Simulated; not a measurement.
# Formation energy and levels of the vacancy V_F in BaLiF3 (Pm-3m)

Charge states of V_F in BaLiF3 (Pm-3m), set against the band edges. Model: a cell of 40 host atoms with 1 F taken out.

Method: place-levels on PBEsol runs: charge-transition levels and formation energies with image-charge correction and potential alignment at the atomic sites; PAW set soft_1.

This is a report of a sequence of runs, with most program output left out.

### Step 1. The structure

The cell holds 39 atoms: 8 Ba, 8 Li and 23 F. Cell: a = 7.917 Å, b = 7.917 Å, c = 7.917 Å, α = 90.0°, β = 90.0°, γ = 90.0°. It derives from BaLiF3 (space group Pm-3m). Nearest the centre at fractional (0.250, 0.500, 0.250): Li12 at 1.98 Å, Li2 at 1.98 Å, F13 at 2.80 Å, F14 at 2.80 Å, F32 at 2.80 Å, F18 at 2.80 Å, F9 at 2.80 Å, F3 at 2.80 Å.

Coordinates:

```xyz
39
Lattice="7.9171 0.0000 0.0000 0.0000 7.9171 0.0000 0.0000 0.0000 7.9171" Properties=species:S:1:pos:R:3 pbc="T T T"
Ba    0.0000    0.0000    0.0000
Li    1.9793    1.9793    1.9793
F     0.0000    1.9793    1.9793
F     1.9793    1.9793    0.0000
F     1.9793    0.0000    1.9793
Ba    0.0000    0.0000    3.9585
Li    1.9793    1.9793    5.9378
F     0.0000    1.9793    5.9378
F     1.9793    1.9793    3.9585
F     1.9793    0.0000    5.9378
Ba    0.0000    3.9585    0.0000
Li    1.9793    5.9378    1.9793
F     0.0000    5.9378    1.9793
F     1.9793    5.9378    0.0000
Ba    0.0000    3.9585    3.9585
Li    1.9793    5.9378    5.9378
F     0.0000    5.9378    5.9378
F     1.9793    5.9378    3.9585
F     1.9793    3.9585    5.9378
Ba    3.9585    0.0000    0.0000
Li    5.9378    1.9793    1.9793
F     3.9585    1.9793    1.9793
F     5.9378    1.9793    0.0000
F     5.9378    0.0000    1.9793
Ba    3.9585    0.0000    3.9585
Li    5.9378    1.9793    5.9378
F     3.9585    1.9793    5.9378
F     5.9378    1.9793    3.9585
F     5.9378    0.0000    5.9378
Ba    3.9585    3.9585    0.0000
Li    5.9378    5.9378    1.9793
F     3.9585    5.9378    1.9793
F     5.9378    5.9378    0.0000
F     5.9378    3.9585    1.9793
Ba    3.9585    3.9585    3.9585
Li    5.9378    5.9378    5.9378
F     3.9585    5.9378    5.9378
F     5.9378    5.9378    3.9585
F     5.9378    3.9585    5.9378
```

Screening for the image-charge correction: ε∞ = 2.68, ε0 = 15.74, from a response run on this crystal (DFPT, PBEsol) at that run's own cell.

The cell's shortest repeat is 7.9 Å.

### Step 2. What was run first

Levels follow from differences of total energies between charge states, each relaxed by itself.

The atoms start from small random displacements, which break the site symmetry. Forces are taken at the zone centre alone. The cell holds 1 electron more than the neutral one, with a uniform background that keeps it neutral on the whole.

The sampling was tested on the host first: at the k-points planned (1x1x1 Gamma-centred) its energy lies 0.010 eV an atom from the dense-mesh value, under the bound of 0.02 eV set for this test; that bounds the host's error, not the defect's.

One of the inputs; charge, spin and start change from state to state.

Input file qm1.relax/input.yaml:

```yaml
crystal:
  lattice:
    - [3.95853372, 0.0, 0.0]
    - [0.0, 3.95853372, 0.0]
    - [0.0, 0.0, 3.95853372]
  atoms:
    - { symbol: Ba, position: [0.0, 0.0, 0.0] }
    - { symbol: Li, position: [0.5, 0.5, 0.5] }
    - { symbol: F, position: [0.0, 0.5, 0.5] }
    - { symbol: F, position: [0.5, 0.5, 0.0] }
    - { symbol: F, position: [0.5, 0.0, 0.5] }
  supercell: [2, 2, 2]
  defects: [{ vacancy: 14 }]
total_charge: -1
basis:
  ecutwfc: 420
  xc_grid: 2
hamiltonian:
  xc: pbesol
  pseudopotentials: { kind: paw, paw: { folder: soft_1 }, xc_functional: pbe }
kpoints:
  mp_grid: { grid: [1, 1, 1] }
scf:
  occupations: { method: fixed }
  max_iter: 60
output:
  forces: true
  charged_corrections: { epsilon: 2.68, static_epsilon: 15.74 }
relax:
  f_tol: 0.03
  max_steps: 80
  random_displacement: { seed: 2829 }
checkpoint:
  write: "../qm1.relax.run"
  compress: false
  write_wavefunctions: true
  write_every: 100000
```

Command:

```console
dft run input.yaml --threads 4 --pin off --max-ram 15073MiB --backend cpu --events-out ev --progress --plain --runs-dir out
```

The run of this state that the levels use, under PBEsol:

Input file qm1.point/input.yaml:

```yaml
crystal:
  checkpoint: "../qm1.relax.run"
  host: checkpoint
total_charge: -1
basis:
  ecutwfc: 420
  xc_grid: 2
hamiltonian:
  xc: pbesol
  pseudopotentials: { kind: paw, paw: { folder: soft_1 }, xc_functional: pbe }
kpoints:
  mp_grid: { grid: [1, 1, 1] }
scf:
  occupations: { method: fixed }
  max_iter: 60
output:
  forces: true
  eigenvalues: true
  charged_corrections:
    epsilon: 2.68
    static_epsilon: 15.74
    defect_position: [0.25, 0.5, 0.25]
  eigenstates: { localisation: true }
  populations: true
  band_densities: [{ bands: [v1, v1] }, { bands: [c1, c1] }]
  write_density: true
  write_potential: true
  volumetric_format: npy
checkpoint:
  read: "../qm1.relax.run"
  write: "../qm1.point.run"
  compress: false
  write_wavefunctions: false
  write_every: 100000
```

Relaxations under PBEsol at the zone centre alone; times on 4 threads of Arm Neoverse V1, shared host:

| charge | moment (μB) | occupations | outcome | steps | largest displacement against the far atoms (Å) | time |
| --- | --- | --- | --- | --- | --- | --- |
| −1 | 0 | fixed | converged | 5 | 0.05 | 12 s |
| 0 | 1 | fixed | converged | 5 | 0.07 | 21 s |
| +1 | 0 | fixed | converged | 5 | 0.15 | 12 s |
| −1 | 2 | fixed | converged | 5 | 0.08 | 21 s |

Single points under PBEsol at the zone centre alone; times on 4 threads of Arm Neoverse V1, shared host:

| charge | moment (μB) | occupations | outcome | time |
| --- | --- | --- | --- | --- |
| −1 | 0 | fixed | converged | 2.2 s |
| 0 | 1 | fixed | converged | 8.2 s |
| +1 | 0 | fixed | converged | 2.4 s |
| −1 | 2 | fixed | converged | 8.2 s |

Distances (Å) from the ideal centre to the nearest atoms after relaxation with PBEsol:

| charge | moment (μB) | 1. | 2. | 3. | 4. | 5. | 6. |
| --- | --- | --- | --- | --- | --- | --- | --- |
| −1 | 0 | Li 1.95 | Li 1.96 | Ba 2.77 | Ba 2.77 | Ba 2.78 | Ba 2.79 |
| −1 | 2 | Li 2.05 | Li 2.06 | F 2.77 | F 2.78 | F 2.78 | F 2.78 |
| 0 | 1 | Li 2.04 | Li 2.06 | F 2.77 | F 2.77 | F 2.78 | F 2.78 |
| +1 | 0 | Li 2.13 | Li 2.14 | F 2.65 | F 2.65 | F 2.66 | F 2.66 |

### Step 3. Levels against the band edges, PBEsol, the zone centre alone

A charged cell interacts with its images and the background, and its potential has another zero than the host's. place-levels removes the first by a point-charge model, screened by the static dielectric constant since the ions have relaxed around the charge, and the second by comparing potentials at atoms far from the defect.

The host is a run of the defect-free crystal in the same cutoffs, grids and k-points, so that basis and sampling errors cancel in part in the differences. The host is run in a cell of 5 atoms on a matching mesh. Its band edges are searched through the zone by a band path, so the gap is smaller than, or equal to, that on the mesh. Chemical potentials are energies per atom of F (F2 molecule), run with the same functional and cutoff.

Input file levels.point.yaml:

```yaml
host:
  run: host.point.run
states: [qm1.point.run, q0_M1.point.run, qp1.point.run, qm1_M2.point.run]
geometry_from:
  qm1.point.run: qm1.relax.run
  q0_M1.point.run: q0_M1.relax.run
  qp1.point.run: qp1.relax.run
  qm1_M2.point.run: qm1_M2.relax.run
chemical_potentials:
  F:
    energy: -797.650638
    dataset: "<sha256 of the dataset>"
epsilon: 2.68
static_epsilon: 15.74
vertical:
  - { from: qm1.point.run, to: qm1.point_neutral.run }
  - { from: qp1.point.run, to: qp1.point_neutral.run }
  - { from: qm1_M2.point.run, to: qm1_M2.point_neutral.run }
```

Command:

```console
dft place-levels levels.point.yaml -- --threads 4 --pin off --max-ram 15073MiB
```

It took 0.37 s on 4 threads of Arm Neoverse V1, shared host.

Under PBEsol the gap is 6.60 eV, (+1/0) 5.48, (0/−1) 6.21 eV.

Levels between the charges placed, in eV above the valence top:

|  | gap (eV) | (+1/0) | (0/−1) |
| --- | --- | --- | --- |
| PBEsol | 6.60 | 5.48 | 6.21 |

Corrections by state:

| charge | moment (μB) | image terms and alignment (eV) | band filling (eV) | ε used | over the lowest of its charge, as the program ranks them, band filling apart (eV) |
| --- | --- | --- | --- | --- | --- |
| +1 | 0.0 | -0.038 | - | 15.74 | 0.000 |
| 0 | 1.0 | 0.000 | - | - | 0.000 |
| −1 | 0.0 | 0.349 | - | 15.74 | 0.000 |
| −1 | 2.0 | 0.348 | - | 15.74 | 0.486 |

The charged structures listed were also run neutral, and place-levels reads from each pair, by the potential or the spins, how wide the charge is by which they differ; that can be the carrier of either run.

| charge | rms radius (Å) | spread where it is widest against the cell (Å) | wide from (Å) | reading |
| --- | --- | --- | --- | --- |
| +1 | 2.7 | 1.67 | 1.37 | wide |
| −1 | 2.9 | 1.89 | 1.37 | wide |

The neutral runs of these pairs need not share the spin of the lowest neutral state, and very wide values only mean spread over the cell.

From the program's caveats on the states, each cut to its opening words:

- charge +1: it parts from the run at its places by a charge that spreads by about 1.7 Å along one vector (1.4 Å or more is wide), by its potential at epsilon 2.68, taken [...]
- charge +1, 0 (1 μB), −1, −1 (2 μB): its only k-point is the zone centre, where a defect's energies can be off by tenths of an eV or more
- charge +1: its alignment with the host at atomic sites is doubtful: the mean over the far sites moves by +0.0849 eV from their farther parts to their nearer, more than [...]
- charge +1: its displacements don't fall off away from the defect: farther atoms stand 0.045 Å off the host's places
- charge −1: it parts from the run at its places by a charge that spreads by about 1.9 Å along one vector (1.4 Å or more is wide), by its potential at epsilon 2.68, taken [...]
- charge −1: its alignment with the host at atomic sites is doubtful: the mean over the far sites moves by -0.0845 eV from their farther parts to their nearer, more than [...]
- charge −1: its displacements don't fall off away from the defect: farther atoms stand 0.026 Å off the host's places
- charge −1 (2 μB): it parts from the run at its places by a charge that spreads by about 3.8 Å along one vector (1.4 Å or more is wide), by its potential at epsilon 2.68, taken [...]
- charge −1 (2 μB): its alignment with the host at atomic sites is doubtful: the mean over the far sites moves by -0.0551 eV from their farther parts to their nearer, more than [...]
- charge −1 (2 μB): its moments are held at its close (magnetization.spin_locking), by a field of 0.057 eV a Bohr magneton, and its energy and levels are of the state that this [...]
- charge −1 (2 μB): flagged: stability check not made

Chemical potentials of the elements' reference phases, run alike. Formation energies (elemental references), with the Fermi level at the valence top and at the conduction bottom (gap 6.60 eV):

| charge | at valence top (eV) | at conduction bottom (eV) | correction included (eV) |
| --- | --- | --- | --- |
| +1 | 0.76 | 7.36 | -0.04 |
| 0 | 6.24 | 6.24 | 0.00 |
| −1 | 12.46 | 5.86 | 0.35 |

(Fermi level (eV), lowest formation energy (eV)): (0.00, 0.76), (0.60, 1.36), (1.20, 1.96), (1.80, 2.56), (2.40, 3.16), (3.00, 3.76), (3.60, 4.36), (4.20, 4.96), (4.80, 5.56), (5.40, 6.16), (6.00, 6.24), (6.60, 5.86)

### Step 4. Placing the levels, PBEsol, cutoff 200

Input file qm1.s0/input.yaml:

```yaml
crystal:
  checkpoint: "../qm1.relax.run"
  host: checkpoint
total_charge: -1
basis:
  ecutwfc: 200
  xc_grid: 2
hamiltonian:
  xc: pbesol
  pseudopotentials: { kind: paw, paw: { folder: soft_1 }, xc_functional: pbe }
kpoints:
  mp_grid: { grid: [1, 1, 1] }
scf:
  occupations: { method: fixed }
  max_iter: 60
output:
  forces: true
  eigenvalues: true
  charged_corrections:
    epsilon: 2.68
    static_epsilon: 15.74
    defect_position: [0.25, 0.5, 0.25]
checkpoint:
  write: "../qm1.s0.run"
  compress: false
  write_wavefunctions: false
  write_every: 100000
```

The job ended after 1.9 s (4 threads; peak memory 0.39 GiB; 6 s of CPU time).

Input file levels.s0.yaml:

```yaml
host:
  run: host.s0.run
states: [qm1.s0.run, q0_M1.s0.run, qp1.s0.run, qm1_M2.s0.run]
geometry_from:
  qm1.s0.run: qm1.relax.run
  q0_M1.s0.run: q0_M1.relax.run
  qp1.s0.run: qp1.relax.run
  qm1_M2.s0.run: qm1_M2.relax.run
```

Command:

```console
dft place-levels levels.s0.yaml -- --threads 4 --pin off --max-ram 15073MiB
```

Elapsed: 0.2 s, on 4 threads.

Under PBEsol the gap is 6.71 eV, (+1/0) 5.78, (0/−1) 6.36 eV; the stage before (PBEsol) gave a gap of 6.60 eV and levels within 0.30 eV of these.

### Step 5. Placing the levels, PBEsol, cutoff 380

qm1.s1/input.yaml, as its differences from qm1.s0/input.yaml of step 4:

```diff
@@ -5,3 +5,3 @@
 basis:
-  ecutwfc: 200
+  ecutwfc: 380
   xc_grid: 2
@@ -23,3 +23,3 @@
 checkpoint:
-  write: "../qm1.s0.run"
+  write: "../qm1.s1.run"
   compress: false
```

It took 3.5 s on 4 threads; peak memory 0.56 GiB; 12 s of CPU time.

Input file levels.s1.yaml:

```yaml
host:
  run: host.s1.run
states: [qm1.s1.run, q0_M1.s1.run, qp1.s1.run, qm1_M2.s1.run]
geometry_from:
  qm1.s1.run: qm1.relax.run
  q0_M1.s1.run: q0_M1.relax.run
  qp1.s1.run: qp1.relax.run
  qm1_M2.s1.run: qm1_M2.relax.run
```

Command:

```console
dft place-levels levels.s1.yaml -- --threads 4 --pin off --max-ram 15073MiB
```

Wall time 0.21 s (4 threads).

Under PBEsol the gap is 6.60 eV, (+1/0) 5.49, (0/−1) 6.21 eV; the stage before (PBEsol) gave a gap of 6.71 eV and levels within 0.29 eV of these.

### Step 6. Levels against the band edges, PBEsol, cutoff 460

qm1.s2/input.yaml, as its differences from qm1.s1/input.yaml of step 5:

```diff
@@ -5,3 +5,3 @@
 basis:
-  ecutwfc: 380
+  ecutwfc: 460
   xc_grid: 2
@@ -23,3 +23,3 @@
 checkpoint:
-  write: "../qm1.s1.run"
+  write: "../qm1.s2.run"
   compress: false
```

It took 4 s on 4 threads; peak memory 0.65 GiB.

Input file levels.s2.yaml:

```yaml
host:
  run: host.s2.run
states: [qm1.s2.run, q0_M1.s2.run, qp1.s2.run, qm1_M2.s2.run]
geometry_from:
  qm1.s2.run: qm1.relax.run
  q0_M1.s2.run: q0_M1.relax.run
  qp1.s2.run: qp1.relax.run
  qm1_M2.s2.run: qm1_M2.relax.run
```

Command:

```console
dft place-levels levels.s2.yaml -- --threads 4 --pin off --max-ram 15073MiB
```

Elapsed: 0.2 s, on 4 threads.

Under PBEsol the gap is 6.60 eV, (+1/0) 5.48, (0/−1) 6.21 eV; the stage before (PBEsol) gave a gap of 6.60 eV and levels within 0.01 eV of these.

### Step 7. Placing the levels, PBEsol, cutoff 520

qm1.s3/input.yaml, as its differences from qm1.s2/input.yaml of step 6:

```diff
@@ -5,3 +5,3 @@
 basis:
-  ecutwfc: 460
+  ecutwfc: 520
   xc_grid: 2
@@ -23,3 +23,3 @@
 checkpoint:
-  write: "../qm1.s2.run"
+  write: "../qm1.s3.run"
   compress: false
```

Run time: 4.5 s. Hardware: 4 threads; peak memory 0.69 GiB; 16 s of CPU time.

Input file levels.s3.yaml:

```yaml
host:
  run: host.s3.run
states: [qm1.s3.run, q0_M1.s3.run, qp1.s3.run, qm1_M2.s3.run]
geometry_from:
  qm1.s3.run: qm1.relax.run
  q0_M1.s3.run: q0_M1.relax.run
  qp1.s3.run: qp1.relax.run
  qm1_M2.s3.run: qm1_M2.relax.run
```

Command:

```console
dft place-levels levels.s3.yaml -- --threads 4 --pin off --max-ram 15073MiB
```

It took 0.23 s on 4 threads.

Under PBEsol the gap is 6.60 eV, (+1/0) 5.48, (0/−1) 6.21 eV; the stage before (PBEsol) gave a gap of 6.60 eV and levels within 0.00 eV of these.

### Step 8. Placing the levels, PBEsol, cutoff 600

qm1.s4/input.yaml, as its differences from qm1.s3/input.yaml of step 7:

```diff
@@ -5,3 +5,3 @@
 basis:
-  ecutwfc: 520
+  ecutwfc: 600
   xc_grid: 2
@@ -23,3 +23,3 @@
 checkpoint:
-  write: "../qm1.s3.run"
+  write: "../qm1.s4.run"
   compress: false
```

It took 5.9 s on 4 threads; peak memory 0.79 GiB.

Input file levels.s4.yaml:

```yaml
host:
  run: host.s4.run
states: [qm1.s4.run, q0_M1.s4.run, qp1.s4.run, qm1_M2.s4.run]
geometry_from:
  qm1.s4.run: qm1.relax.run
  q0_M1.s4.run: q0_M1.relax.run
  qp1.s4.run: qp1.relax.run
  qm1_M2.s4.run: qm1_M2.relax.run
```

Command:

```console
dft place-levels levels.s4.yaml -- --threads 4 --pin off --max-ram 15073MiB
```

It took 0.23 s on 4 threads.

Under PBEsol the gap is 6.60 eV, (+1/0) 5.48, (0/−1) 6.21 eV; the stage before (PBEsol) gave a gap of 6.60 eV and levels within 0.00 eV of these.

### Step 9. Levels against the band edges, PBEsol, cutoff 800

qm1.s5/input.yaml, as its differences from qm1.s4/input.yaml of step 8:

```diff
@@ -5,3 +5,3 @@
 basis:
-  ecutwfc: 600
+  ecutwfc: 800
   xc_grid: 2
@@ -23,3 +23,3 @@
 checkpoint:
-  write: "../qm1.s4.run"
+  write: "../qm1.s5.run"
   compress: false
```

Elapsed: 8.8 s, on 4 threads; peak memory 1.1 GiB; 33 s of CPU time.

Input file levels.s5.yaml:

```yaml
host:
  run: host.s5.run
  levels_from: { run: edges.s5.run }
states: [qm1.s5.run, q0_M1.s5.run, qp1.s5.run, qm1_M2.s5.run]
geometry_from:
  qm1.s5.run: qm1.relax.run
  q0_M1.s5.run: q0_M1.relax.run
  qp1.s5.run: qp1.relax.run
  qm1_M2.s5.run: qm1_M2.relax.run
```

Command:

```console
dft place-levels levels.s5.yaml -- --threads 4 --pin off --max-ram 15073MiB
```

Wall time 0.28 s (4 threads).

Under PBEsol the gap is 6.62 eV, (+1/0) 5.50, (0/−1) 6.23 eV; the stage before (PBEsol) gave a gap of 6.60 eV and levels within 0.02 eV of these.

### Step 10. The ladder

Levels between neighbouring charges, in eV above each run's own valence top:

|  | gap (eV) | (+1/0) | (0/−1) | CPU time a state at this stage (restarts are quicker than cold starts) |
| --- | --- | --- | --- | --- |
| PBEsol, zone centre alone | 6.60 | 5.48 | 6.21 | 18 s |
| cutoff 200 eV | 6.71 | 5.78 | 6.36 | 9.1 s |
| cutoff 380 eV | 6.60 | 5.49 | 6.21 | 20 s |
| cutoff 460 eV | 6.60 | 5.48 | 6.21 | 24 s |
| cutoff 520 eV | 6.60 | 5.48 | 6.21 | 28 s |
| cutoff 600 eV | 6.60 | 5.48 | 6.21 | 35 s |
| cutoff 800 eV | 6.62 | 5.50 | 6.23 | 56 s |

Cost of the single points in the series (mean over the states), on Arm Neoverse V1, shared host:

| setting | threads | wall time | peak memory (GiB) | SCF cycles | plane waves |
| --- | --- | --- | --- | --- | --- |
| cutoff 200 eV | 4 | 2.7 s | 0.47 | 12 | 3191 |
| cutoff 380 eV | 4 | 5.5 s | 0.76 | 11 | 8385 |
| cutoff 460 eV | 4 | 6.4 s | 0.89 | 11 | 11067 |
| cutoff 520 eV | 4 | 7.6 s | 0.99 | 11 | 13301 |
| cutoff 600 eV | 4 | 9.3 s | 1.2 | 11 | 16663 |
| cutoff 800 eV | 4 | 15 s | 1.6 | 11 | 25533 |

### Step 11. Results

```json
{
 "gap of the host": "6.60 eV (PBEsol)",
 "level (plus 1/0)": "5.48 eV above the valence top",
 "level (0/minus 1)": "6.21 eV above the valence top",
 "lowest of the charges placed, just above the valence top (0.02 eV)": "+1",
 "lowest of the charges placed, just below the conduction bottom (0.02 eV)": "−1",
 "lowest formation energy at mid-gap of the charges run, elemental references": "4.06 eV"
}
```

In words: Of the charges placed (−1, 0 and +1), the lowest changes at 5.48 eV (+1/0) and 6.21 eV (0/−1) above the valence top, in a gap of 6.60 eV. Charges above +1 and below −1 were not placed, so these runs say nothing of levels that involve them. States placed: +1 at 0 μB; 0 at 1 μB; −1 at 0 μB and 2 μB. Other spin states or structures, where not listed, weren't placed. Against the last setting (cutoff 800 eV) the levels differ by up to 0.28 eV at cutoff 200 eV, 0.02 eV at cutoff 380 eV, 0.02 eV at cutoff 460 eV, 0.02 eV at cutoff 520 eV, 0.02 eV at cutoff 600 eV; coarse members of the series are not the defect's levels. The program doubts the alignment of potentials for at least one state, a sign that the cell is small. Keep in mind: sampling at the zone centre alone can move energies of charged and open-shell states by tenths of an eV or more in cells of this size; the images are only 7.9 Å apart; PBEsol makes the gap too small and tends to spread out bound carriers; where a gas molecule sets a chemical potential or the host's formation energy, its binding is uncorrected; spin–orbit coupling, which can matter with heavy atoms, is left out.

[Logs are printed without paths, hosts, clocks, repeated set-up lines and the standing remarks that a program may print on its own settings, such as how far it seeks lower states.]

[Hosts, paths, dates, database ids (printed as entryN), source tags and the programs' standing remarks are cut or masked in the printed files.]

[Where a table of states has a column of steps, it counts the stored structures, which are thinned; the runs took as many ionic steps or more.]

[A defect's name tells the site on which it was built; relaxed atoms can leave that site.]

[For some hosts the program warned that the k-mesh of the response run may be too coarse for force constants and the static dielectric constant; such warnings are not shown here.]
